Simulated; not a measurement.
**KNi2S2: parallel and opposed starts**

Does KNi2S2 prefer parallel or opposed moments?

Program: an electronic-structure code. Level of theory: PBE with U = 6 eV on Ni d; plane-wave spin-polarised DFT, collinear, PAW, self-consistent single point; PAW set soft_1. Results are calculated unless marked as measured.

## 1. Set-up

Symmetry: I4/mmm, No. 139, tetragonal system. Conventional cell: a = 3.791 Å, b = 3.791 Å, c = 12.829 Å, α = 90.00°, β = 90.00°, γ = 90.00°. Nearest to K lie 8 S at 3.23 Å. Ni has 4 S at 2.36 Å nearest. Nearest to S lie 4 Ni at 2.36 Å and 4 K at 3.23 Å. Farther neighbours and most contacts between anions are not listed.

## 2. Run 1 (ferro ++)

All moments start parallel, the simplest order.

input.yaml reads:

```yaml
crystal:
  lattice:
    - [-1.8955, 1.8955, 6.4145]
    - [1.8955, -1.8955, 6.4145]
    - [1.8955, 1.8955, -6.4145]
  atoms:
    - { symbol: K, position: [0.0, 0.0, 0.0] }
    - { symbol: Ni, position: [0.75, 0.25, 0.5], spin: 2.0 }
    - { symbol: Ni, position: [0.25, 0.75, 0.5], spin: 2.0 }
    - { symbol: S, position: [0.36, 0.36, 0.0] }
    - { symbol: S, position: [0.64, 0.64, 0.0] }
magnetization:
  spin_polarized: true
kpoints:
  mp_grid: { grid: [8, 8, 8] }
hamiltonian:
  xc: pbe
  hubbard:
    sites: [{ species: Ni, l: d, u_eff: 6.0 }]
    projectors: ortho-atomic
  pseudopotentials: { kind: paw, paw: { folder: soft_1 } }
scf:
  occupations: { method: fermi_dirac, width: 0.05 }
checkpoint:
  write: ground.run
  compress: false
  write_wavefunctions: false
  write_every: 100000
```

Command:

```
$ dft run input.yaml --threads 4 --pin off --max-ram 8192MiB --backend cpu --events-out ev --progress --plain --runs-dir out
```

Numbers of over 12 decimals in the logs are rounded to 6 here.

What it wrote:

```text
basis.fft_grid_basis auto: the FFT boxes are laid along the combinations [[1, 0, 1], [0, 1, 1], [0, 0, 1]] of the cell's own vectors, 3.791, 3.791 and 6.952 Å long. The dense box has 27×27×48 points. Along the cell's own vectors, as sized, it would have 48×48×48, 3.16 times as many. Of the 16 symmetry operations that the crystal satisfies within crystal.symmetry.tolerance (time reversal apart; of a slab, those that k [...]
Engine: dft, x86_64-unknown-linux-gnu
Pseudopotentials: kind: paw
Pseudopotential: K, paw, valence charge 9, recommended cutoff 420 eV (normal), soft_1/K.paw
Pseudopotential: Ni, paw, valence charge 18, recommended cutoff 420 eV (normal), soft_1/Ni.paw
Pseudopotential: S, paw, valence charge 6, recommended cutoff 420 eV (normal), soft_1/S.paw
Functional definition: PBE
  parameter kappa = 0.804
  parameter beta = 0.066725
  exchange = pbe_x(kappa = kappa, mu = beta*pi^2/3)
  correlation = pbe_c(beta = beta)
Crystal: 5 atoms, lattice volume = 92.187 Å³
Basis set: ecut = 420 eV, 1817 PW (Γ), FFT grids on a1+a3, a2+a3, a3
Bands: 37, of which v1, the nominal top of the filled ones, is band 29 counted from 1 (28 counted from 0)
Symmetry: 16 space group operations
Space group: I4/mmm (ITA 139), of the structure as read, at distance tolerance 4.5e-5 Å
Magnetic group: BNS 139.531 (UNI 1191), of the structure as read, at distance tolerance 4.5e-5 Å
k-points: 59 of 512
Non-local potential: K, projectors of the file, l = 0: 3, l = 1: 2, l = 2: 2
Non-local potential: Ni, projectors of the file, l = 0: 3, l = 1: 2, l = 2: 3, l = 3: 1
Non-local potential: S, projectors of the file, l = 0: 2, l = 1: 2, l = 2: 1
PAW form: soft (Blöchl's): semilocal exchange-correlation on the pseudo side does not see the compensation charge
PAW one-centre angular grid: K, 110 points (default); XC on 64 Gauss nodes
PAW one-centre angular grid: Ni, 590 points (default); XC on 64 Gauss nodes
PAW one-centre angular grid: S, 110 points (default); XC on 64 Gauss nodes
Initial density: superposition of atomic densities (chi_scale 0.1, normalization cell, long waves kept (reshape's long-wave potential 0.06 eV rms))
Starting moments: Σ|m| = 4 μB on 2 of 5 sites
Initial wavefunctions: pseudopotential atomic-orbital guess
Functional: x = pbe(κ = 0.804, μ = 0.219515), c = pbe(β = 0.066725)
SCF iter   1: F=—  HF=-15019.418479 eV  |F-HF|=—  |Δ(HF+E_count)|=         —  Δρ=1.54e-1 (↑2.26e-2 ↓1.54e-1)  dr2=1.71e1  dr2_m=5.54e0  M=2.098 μB ∫|m|=2.126 μB  β_m=0.30  ethr=3.10e-3  ⟨swp⟩=8.2  Hψ=19897  notcnv=0
preconditioner: auto → Kerker (q_TF=auto, 2.518 Å⁻¹)  [metal: Δε(μ)=0.021 eV  Ē_g=11.175 eV  σ=0.050 eV  W_gap=0.10  n_scr=24 (ndim 8)  ℏωp=24.2 eV  f_vac=0.000  D(μ)=3.75/eV (n_scr^D=32)]
spin=Collinear: Kerker preconditioning applied to the charge; magnetization (m = ρ↑ − ρ↓) channel mixes plain (no charge-response kernel on spin).
[...]
an SCF along what the orbitals of the run's state read of its open shells (or to have them read: on a GPU, or by another smearing), with 8 of the crystal's symmetry operations given up, reached no lower state that the run goes on to. This is no proof of a minimum
Symmetry: 4 space group operations
k-points: 95 of 512 (time reversal used)
[...]
spin=Collinear: Kerker preconditioning applied to the charge; magnetization (m = ρ↑ − ρ↓) channel mixes plain (no charge-response kernel on spin).
[...]
SCF 4 converged in 8 iterations: F = -15020.119401 eV  dr2 = 9.06e-9
an SCF along what the orbitals of the run's state read of its open shells (or to have them read: on a GPU, or by another smearing), with 12 of the crystal's symmetry operations given up (95 k-points in place of 59), reached no lower state that the run goes on to. This is no proof of a minimum
k-points: 78 of 512 (time reversal used)
[...]
spin=Collinear: Kerker preconditioning applied to the charge; magnetization (m = ρ↑ − ρ↓) channel mixes plain (no charge-response kernel on spin).
[...]
an SCF along what the orbitals of the run's state read of its open shells (or to have them read: on a GPU, or by another smearing), with 12 of the crystal's symmetry operations given up (78 k-points in place of 59), reached no lower state that the run goes on to. This is no proof of a minimum
[...]
spin=Collinear: Kerker preconditioning applied to the charge; magnetization (m = ρ↑ − ρ↓) channel mixes plain (no charge-response kernel on spin).
[...]
an SCF from an earlier converged SCF that another search, or another magnetic order, replaced, along what its orbitals showed of its open shells (or to have them read), with 8 of the crystal's symmetry operations given up, reached no lower state that the run goes on to. This is no proof of a minimum
Symmetry: 1 space group operations
k-points: 260 of 512 (time reversal used)
[...]
spin=Collinear: Kerker preconditioning applied to the charge; magnetization (m = ρ↑ − ρ↓) channel mixes plain (no charge-response kernel on spin).
[...]
SCF 5 converged in 79 iterations: F = -15020.124677 eV  dr2 = 1.39e-8
Following the negative reading down, search 1: the free energy F (with its fill's electron-count term) along its direction. At the converged state itself: F - F(close) = -2.201e-10 eV
  point 1 (+, 4.0e-4 eV away): F - F(close) = -1.064e-5 eV
  point 2 (+, 1.6e-3 eV away): F - F(close) = -2.872e-5 eV
  point 3 (+, 6.4e-3 eV away): F - F(close) = -8.628e-5 eV
  point 4 (+, 2.6e-2 eV away): F - F(close) = -2.809e-4 eV
  point 5 (+, 1.0e-1 eV away): F - F(close) = -9.017e-4 eV
  point 6 (+, 4.1e-1 eV away): F - F(close) = -1.894e-3 eV
  point 7 (+, 1.6e0 eV away): F - F(close) = +9.714e-3 eV
  point 8 (-, 2.6e-2 eV away): F - F(close) = -1.764e-4 eV
  point 9 (-, 1.0e-1 eV away): F - F(close) = -7.411e-4 eV
  point 10 (-, 4.1e-1 eV away): F - F(close) = -1.941e-3 eV
  point 11 (-, 1.6e0 eV away): F - F(close) = +6.945e-3 eV
[...]
spin=Collinear: Kerker preconditioning applied to the charge; magnetization (m = ρ↑ − ρ↓) channel mixes plain (no charge-response kernel on spin).
[...]
spin=Collinear: Kerker preconditioning applied to the charge; magnetization (m = ρ↑ − ρ↓) channel mixes plain (no charge-response kernel on spin).
[...]
```

Elapsed: 12 min, on 4 threads of Intel Xeon Platinum 8559C (Emerald Rapids), shared host; peak memory 4.2 GiB.

Reading the cycles: dr2 is the Hartree energy of the density residual (eV), the measure of convergence; HF is the Harris–Foulkes estimate of the energy, which meets the free energy F at convergence.

The run was cut off at the time limit after its SCF loop had closed; no result of it is taken.

## 3. Run 2 (antiferro +−)

Now an order with opposed moments, at the same cutoff and smearing.

input.yaml, as its differences from that of step 2:

```diff
@@ -8,3 +8,3 @@
     - { symbol: Ni, position: [0.75, 0.25, 0.5], spin: 2.0 }
-    - { symbol: Ni, position: [0.25, 0.75, 0.5], spin: 2.0 }
+    - { symbol: Ni, position: [0.25, 0.75, 0.5], spin: -2.0 }
     - { symbol: S, position: [0.36, 0.36, 0.0] }
```

What it wrote:

```text
[...]
Crystal: 5 atoms, lattice volume = 92.187 Å³
Basis set: ecut = 420 eV, 1817 PW (Γ), FFT grids on a1+a3, a2+a3, a3
Bands: 37, of which v1, the nominal top of the filled ones, is band 29 counted from 1 (28 counted from 0)
Symmetry: 8 space group operations
[...]
k-points: 59 of 512 (time reversal used)
[...]
Starting moments: Σ|m| = 4 μB on 2 of 5 sites
Starting magnetic order: antiferromagnet; an inversion exchanges its spin sublattices: spin-degenerate at every k-point
[...]
SCF iter   1: F=—  HF=-15019.271642 eV  |F-HF|=—  |Δ(HF+E_count)|=         —  Δρ=1.20e-1 (↑1.20e-1 ↓1.20e-1)  dr2=1.99e1  dr2_m=6.78e0  M=0.000 μB ∫|m|=1.297 μB  β_m=0.30  ethr=3.10e-3  ⟨swp⟩=7.1  Hψ=19344  notcnv=0  defer=27
[...]
SCF iter  22: F=-15019.285679 eV  HF=-15019.285679 eV  |F-HF|=5.03e-9  |Δ(HF+E_count)|=   2.11e-9  Δρ=1.94e-6 (↑1.94e-6 ↓1.82e-6)  dr2=6.44e-9  dr2_m=1.17e-9  M=0.000 μB ∫|m|=2.447 μB  ethr=4.78e-11  ⟨swp⟩=1.1  Hψ=10327  notcnv=0
SCF 1 converged in 22 iterations: F = -15019.285679 eV  dr2 = 6.44e-9
[...]
Symmetry: 4 space group operations
k-points: 95 of 512 (time reversal used)
[...]
SCF iter   8: F=-15020.113865 eV  HF=-15020.113865 eV  |F-HF|=4.13e-9  |Δ(HF+E_count)|=  1.20e-10  Δρ=2.36e-6 (↑1.42e-6 ↓2.36e-6)  dr2=6.51e-9  dr2_m=2.22e-9  M=0.000 μB ∫|m|=2.219 μB  ethr=1.15e-11  ⟨swp⟩=1.6  Hψ=22988  notcnv=0
SCF 2 converged in 8 iterations: F = -15020.113865 eV  dr2 = 6.51e-9
[...]
SCF iter   2: F=-15020.113865 eV  HF=-15020.113865 eV  |F-HF|=1.05e-9  |Δ(HF+E_count)|=  8.00e-11  Δρ=1.38e-6 (↑1.29e-6 ↓1.38e-6)  dr2=1.99e-9  dr2_m=1.27e-9  M=0.000 μB ∫|m|=2.219 μB  ethr=1.15e-11  ⟨swp⟩=4.9  Hψ=18439  notcnv=0
SCF 3 converged in 2 iterations: F = -15020.113865 eV  dr2 = 1.99e-9
Symmetry: 2 space group operations
k-points: 150 of 512 (time reversal used)
[...]
SCF iter   8: F=-15020.134308 eV  HF=-15020.134308 eV  |F-HF|=1.74e-8  |Δ(HF+E_count)|=  4.91e-11  Δρ=2.70e-6 (↑2.66e-6 ↓2.70e-6)  dr2=1.15e-8  dr2_m=3.10e-10  M=0.000 μB ∫|m|=2.208 μB  ethr=2.05e-11  ⟨swp⟩=1.9  Hψ=39152  notcnv=0
SCF 4 converged in 8 iterations: F = -15020.134308 eV  dr2 = 1.15e-8
[...]
SCF iter   2: F=-15020.134308 eV  HF=-15020.134308 eV  |F-HF|=1.24e-10  |Δ(HF+E_count)|=   3.94e-9  Δρ=6.72e-7 (↑6.72e-7 ↓6.41e-7)  dr2=9.34e-10  dr2_m=1.86e-10  M=0.000 μB ∫|m|=2.208 μB  ethr=2.01e-11  ⟨swp⟩=6.1  Hψ=33005  notcnv=0
SCF 5 converged in 2 iterations: F = -15020.134308 eV  dr2 = 9.34e-10
Symmetry: 1 space group operations
k-points: 260 of 512 (time reversal used)
[...]
SCF iter  34: F=-15020.113863 eV  HF=-15020.113863 eV  |F-HF|=4.63e-8  |Δ(HF+E_count)|=   1.19e-6  Δρ=7.18e-6 (↑4.28e-6 ↓7.18e-6)  dr2=9.32e-8  dr2_m=1.09e-8  M=-0.000 μB ∫|m|=2.219 μB  ethr=1.75e-10  ⟨swp⟩=2.0  Hψ=62349  notcnv=0
SCF 6 converged in 34 iterations: F = -15020.113863 eV  dr2 = 9.32e-8
an SCF from antiferromagnetic starting moments (0.00, 2.00, -2.00, 0.00, 0.00 Bohr magnetons, atom by atom) closed no lower than the state that the run had reached (+20.44 meV in free energy), which stands
SCF converged after 2 iterations
Stability not told: the SCF's own minimisation came to no verdict on its close; the lowest value that the minimisation read is 2.2e-2 (residual 5.7e-4): no lower mode is shown, and none is ruled out
Magnetization: 0.0000 μB (28.5000 up, 28.5000 down)
Absolute magnetization: 2.1990 μB (∫|ρ↑−ρ↓|, with the PAW one-centre terms)
[...]
Per-site moments (μB) at R_I (Å): [(1.1763246636008496e-8, 1.331019), (0.986328, 0.974791), (-0.986327, 0.974791), (0.028419, 0.974791), (-0.028419, 0.974791)]
Free energy (F): -15020.134308 eV
[...]
Internal energy: -15020.114711 eV  (E = F + TS)
E sigma→0 (E₀):  -15020.124510 eV
Entropy (-TS):   -0.019597 eV (-3.919 meV/atom)
Fermi energy:    8.291264 eV
[...]
--- Band table (eV; the first three rows and the last of 300) ---
  k-point 0 ↑: bands = [... 25 lower, 6.8960, 7.4533, 8.7283, 8.9480, 10.8341, 11.6627, 12.5516, 13.1424, ... 4 higher]
  k-point 1 ↑: bands = [... 25 lower, 6.8426, 7.1957, 8.4572, 8.5997, 11.4821, 11.7651, 13.3344, 13.7135, ... 4 higher]
  k-point 2 ↑: bands = [... 25 lower, 6.7503, 6.9293, 7.7960, 8.1840, 11.2461, 12.7708, 14.1359, 14.1477, ... 4 higher]
  k-point 149 ↓: bands = [... 25 lower, 6.9205, 6.9374, 7.9216, 8.9986, 11.4823, 12.2257, 12.4354, 12.4821, ... 4 higher]
Occupation matrices written to <dir>
```

The job ended after 6.7 min (4 threads; peak memory 4.1 GiB; 25 min of CPU time).

Site moment by atom:

| atom | site moment (μB) |
| --- | --- |
| K1 | 0.000 |
| Ni2 | 0.986 |
| Ni3 | -0.986 |
| S4 | 0.028 |
| S5 | -0.028 |

The run ends antiferromagnetic, with moments up to 0.986 μB.

## 4. Order 3, typed as antiferro q=(0,0,1/2) +−−+

Wavevectors q are in fractions of the reciprocal vectors of the first cell as typed.

The shells start from the occupation matrices of the lowest run so far, in the hope that the orders share one orbital state.

The cell is doubled to 10 atoms to hold this order.

input.yaml reads:

```yaml
crystal:
  lattice:
    - [-1.8955, 1.8955, 6.4145]
    - [1.8955, -1.8955, 6.4145]
    - [3.791, 3.791, -12.829]
  atoms:
    - { symbol: K, position: [0.0, 0.0, 0.0] }
    - { symbol: K, position: [0.0, 0.0, 0.5] }
    - { symbol: Ni, position: [0.75, 0.25, 0.25], spin: 2.0 }
    - { symbol: Ni, position: [0.75, 0.25, 0.75], spin: -2.0 }
    - { symbol: Ni, position: [0.25, 0.75, 0.25], spin: -2.0 }
    - { symbol: Ni, position: [0.25, 0.75, 0.75], spin: 2.0 }
    - { symbol: S, position: [0.36, 0.36, 0.0] }
    - { symbol: S, position: [0.36, 0.36, 0.5] }
    - { symbol: S, position: [0.64, 0.64, 0.0] }
    - { symbol: S, position: [0.64, 0.64, 0.5] }
magnetization:
  spin_polarized: true
kpoints:
  mp_grid: { grid: [8, 8, 4] }
hamiltonian:
  xc: pbe
  hubbard:
    occupation_matrices:
      a1_more:
        matrix:
          - [0.9869, -0.0011, 0.0, -0.0016, 0.0]
          - [-0.0011, 0.9854, 0.0, -0.0078, 0.0]
          - [0.0, 0.0, 0.9585, 0.0, -0.0068]
          - [-0.0016, -0.0078, 0.0, 0.9761, 0.0]
          - [0.0, 0.0, -0.0068, 0.0, 0.9794]
      a1_less:
        matrix:
          - [0.9795, -0.017, 0.0, 0.0015, 0.0]
          - [-0.017, 0.278, 0.0, 0.3601, 0.0]
          - [0.0, 0.0, 0.8925, 0.0, -0.0183]
          - [0.0015, 0.3601, 0.0, 0.7629, 0.0]
          - [0.0, 0.0, -0.0183, 0.0, 0.9761]
      a2_more:
        matrix:
          - [0.9869, -0.0011, 0.0, -0.0016, 0.0]
          - [-0.0011, 0.9854, 0.0, -0.0078, 0.0]
          - [0.0, 0.0, 0.9585, 0.0, -0.0068]
          - [-0.0016, -0.0078, 0.0, 0.9761, 0.0]
          - [0.0, 0.0, -0.0068, 0.0, 0.9794]
      a2_less:
        matrix:
          - [0.9795, -0.017, 0.0, 0.0015, 0.0]
          - [-0.017, 0.278, 0.0, 0.3601, 0.0]
          - [0.0, 0.0, 0.8925, 0.0, -0.0183]
          - [0.0015, 0.3601, 0.0, 0.7629, 0.0]
          - [0.0, 0.0, -0.0183, 0.0, 0.9761]
    sites:
      - { site: 2, l: d, u_eff: 6.0, starting_ns: [{ spin: up, occupation_matrix: a1_more }, { spin: down, occupation_matrix: a1_less }] }
      - { site: 3, l: d, u_eff: 6.0, starting_ns: [{ spin: up, occupation_matrix: a1_less }, { spin: down, occupation_matrix: a1_more }] }
      - { site: 4, l: d, u_eff: 6.0, starting_ns: [{ spin: up, occupation_matrix: a2_less }, { spin: down, occupation_matrix: a2_more }] }
      - { site: 5, l: d, u_eff: 6.0, starting_ns: [{ spin: up, occupation_matrix: a2_more }, { spin: down, occupation_matrix: a2_less }] }
    projectors: ortho-atomic
  pseudopotentials: { kind: paw, paw: { folder: soft_1 } }
scf:
  occupations: { method: fermi_dirac, width: 0.05 }
  lower_state_search: "off"
checkpoint:
  write: ground.run
  compress: false
  write_wavefunctions: false
  write_every: 100000
```

What it wrote:

```text
Warning: crystal.symmetry: narrowed to the stabiliser of the occupation matrices — unitary ops 8 → 2, anti-unitary 8 → 2; lowered by the specified shells (site 2, l: d), (site 3, l: d), (site 4, l: d), (site 5, l: d); largest admitted image defect 4.4e-16, smallest excluded 6.1e-1 — at a splitting's scale: the group the occupation matrices' own texture admits
[...]
--- Specified on-site occupations, and those of the state reported ---
  electrons in the specified blocks: 35.1012 specified, 35.1218 found
  site 2 (l=d) ↓: largest change of an orbital's occupation 0.1376; electrons 3.8890 specified, 3.8983 found; spectral distance 0.0080
[...]
site 3 (l=d) ↑: largest change of an orbital's occupation 0.1376; electrons 3.8890 specified, 3.8983 found; spectral distance 0.0080
[...]
Occupation matrices written to <dir>
[key lines of the parts left out:]
SCF converged after 31 iterations
Magnetization: 0.0000 μB (57.0000 up, 57.0000 down)
Free energy (F): -30040.290827 eV
Fermi energy:    8.278136 eV
```

Run time: 58 s. Hardware: 4 threads; peak memory 2.6 GiB.

Site moment by atom:

| atom | site moment (μB) |
| --- | --- |
| K1 | 0.001 |
| K2 | -0.001 |
| Ni3 | 0.971 |
| Ni4 | -0.971 |
| Ni5 | -0.971 |
| Ni6 | 0.971 |
| S7 | -0.015 |
| S8 | 0.015 |
| S9 | -0.015 |
| S10 | 0.015 |

The run ends antiferromagnetic, with moments up to 0.971 μB.

## 5. Run 4 (antiferro q=(0,0,1/2) +−+−)

A self-consistent run from these starting moments shows which magnetic state they lead to.

To compare like with like, the orbital state of the lowest run so far is carried over.

This order needs a doubled cell of 10 atoms.

input.yaml reads:

```yaml
crystal:
  lattice:
    - [-1.8955, 1.8955, 6.4145]
    - [1.8955, -1.8955, 6.4145]
    - [3.791, 3.791, -12.829]
  atoms:
    - { symbol: K, position: [0.0, 0.0, 0.0] }
    - { symbol: K, position: [0.0, 0.0, 0.5] }
    - { symbol: Ni, position: [0.75, 0.25, 0.25], spin: 2.0 }
    - { symbol: Ni, position: [0.75, 0.25, 0.75], spin: -2.0 }
    - { symbol: Ni, position: [0.25, 0.75, 0.25], spin: 2.0 }
    - { symbol: Ni, position: [0.25, 0.75, 0.75], spin: -2.0 }
    - { symbol: S, position: [0.36, 0.36, 0.0] }
    - { symbol: S, position: [0.36, 0.36, 0.5] }
    - { symbol: S, position: [0.64, 0.64, 0.0] }
    - { symbol: S, position: [0.64, 0.64, 0.5] }
magnetization:
  spin_polarized: true
kpoints:
  mp_grid: { grid: [8, 8, 4] }
hamiltonian:
  xc: pbe
  hubbard:
    occupation_matrices:
      a1_more:
        matrix:
          - [0.9856, -0.001, -0.0011, -0.0019, -0.0011]
          - [-0.001, 0.9864, 0.0016, -0.0065, -0.0001]
          - [-0.0011, 0.0016, 0.9539, 0.0001, -0.0049]
          - [-0.0019, -0.0065, 0.0001, 0.9749, 0.0003]
          - [-0.0011, -0.0001, -0.0049, 0.0003, 0.9814]
      a1_less:
        matrix:
          - [0.9824, 0.0082, 0.0028, -0.009, 0.0]
          - [0.0082, 0.2161, -0.0697, 0.2927, 0.0418]
          - [0.0028, -0.0697, 0.8921, 0.0294, -0.016]
          - [-0.009, 0.2927, 0.0294, 0.8384, -0.0177]
          - [0.0, 0.0418, -0.016, -0.0177, 0.9692]
      a2_more:
        matrix:
          - [0.9856, -0.001, -0.0011, -0.0019, -0.0011]
          - [-0.001, 0.9864, 0.0016, -0.0065, -0.0001]
          - [-0.0011, 0.0016, 0.9539, 0.0001, -0.0049]
          - [-0.0019, -0.0065, 0.0001, 0.9749, 0.0003]
          - [-0.0011, -0.0001, -0.0049, 0.0003, 0.9814]
      a2_less:
        matrix:
          - [0.9824, 0.0082, 0.0028, -0.009, 0.0]
          - [0.0082, 0.2161, -0.0697, 0.2927, 0.0418]
          - [0.0028, -0.0697, 0.8921, 0.0294, -0.016]
          - [-0.009, 0.2927, 0.0294, 0.8384, -0.0177]
          - [0.0, 0.0418, -0.016, -0.0177, 0.9692]
    sites:
      - { site: 2, l: d, u_eff: 6.0, starting_ns: [{ spin: up, occupation_matrix: a1_more }, { spin: down, occupation_matrix: a1_less }] }
      - { site: 3, l: d, u_eff: 6.0, starting_ns: [{ spin: up, occupation_matrix: a1_less }, { spin: down, occupation_matrix: a1_more }] }
      - { site: 4, l: d, u_eff: 6.0, starting_ns: [{ spin: up, occupation_matrix: a2_more }, { spin: down, occupation_matrix: a2_less }] }
      - { site: 5, l: d, u_eff: 6.0, starting_ns: [{ spin: up, occupation_matrix: a2_less }, { spin: down, occupation_matrix: a2_more }] }
    projectors: ortho-atomic
  pseudopotentials: { kind: paw, paw: { folder: soft_1 } }
scf:
  occupations: { method: fermi_dirac, width: 0.05 }
  lower_state_search: "off"
checkpoint:
  write: ground.run
  compress: false
  write_wavefunctions: false
  write_every: 100000
```

What it wrote:

```text
[...]
Crystal: 10 atoms, lattice volume = 184.374 Å³
Basis set: ecut = 420 eV, 3609 PW (Γ), FFT grids on a1+a2+a3, a2, −a1+a2
Bands: 74, of which v1, the nominal top of the filled ones, is band 57 counted from 1 (56 counted from 0)
Symmetry: 2 space group operations
k-points: 132 of 256
[...]
Starting moments: Σ|m| = 8 μB on 4 of 10 sites
[...]
Free energy (F): -30040.292254 eV
[...]
Internal energy: -30040.250578 eV  (E = F + TS)
E sigma→0 (E₀):  -30040.271416 eV
Entropy (-TS):   -0.041677 eV (-4.168 meV/atom)
Fermi energy:    8.277934 eV
[...]
--- Specified on-site occupations, and those of the state reported ---
  electrons in the specified blocks: 35.1216 specified, 35.1232 found
[...]
Occupation matrices written to <dir>
[key lines of the parts left out:]
SCF converged after 41 iterations
Magnetization: 0.0000 μB (57.0000 up, 57.0000 down)
```

It took 90 s on 4 threads; peak memory 2.6 GiB; 5.8 min of CPU time.

The run ends antiferromagnetic, with moments up to 0.971 μB.

(Continued in part 2 of 3.)

[Logs and program files are shortened in this print: banners, set-up blocks, solver, clock and traceback lines can be left out without a mark of their own.]

[Logs are printed without paths, hosts, clocks, repeated set-up lines and the standing remarks that a program may print on its own settings, such as how far it seeks lower states.]

[Hosts, paths, dates, database ids (printed as entryN), source tags and the programs' standing remarks are cut or masked in the printed files.]

[Where a cell is said to come from a database of computed structures, the database is the Materials Project.]
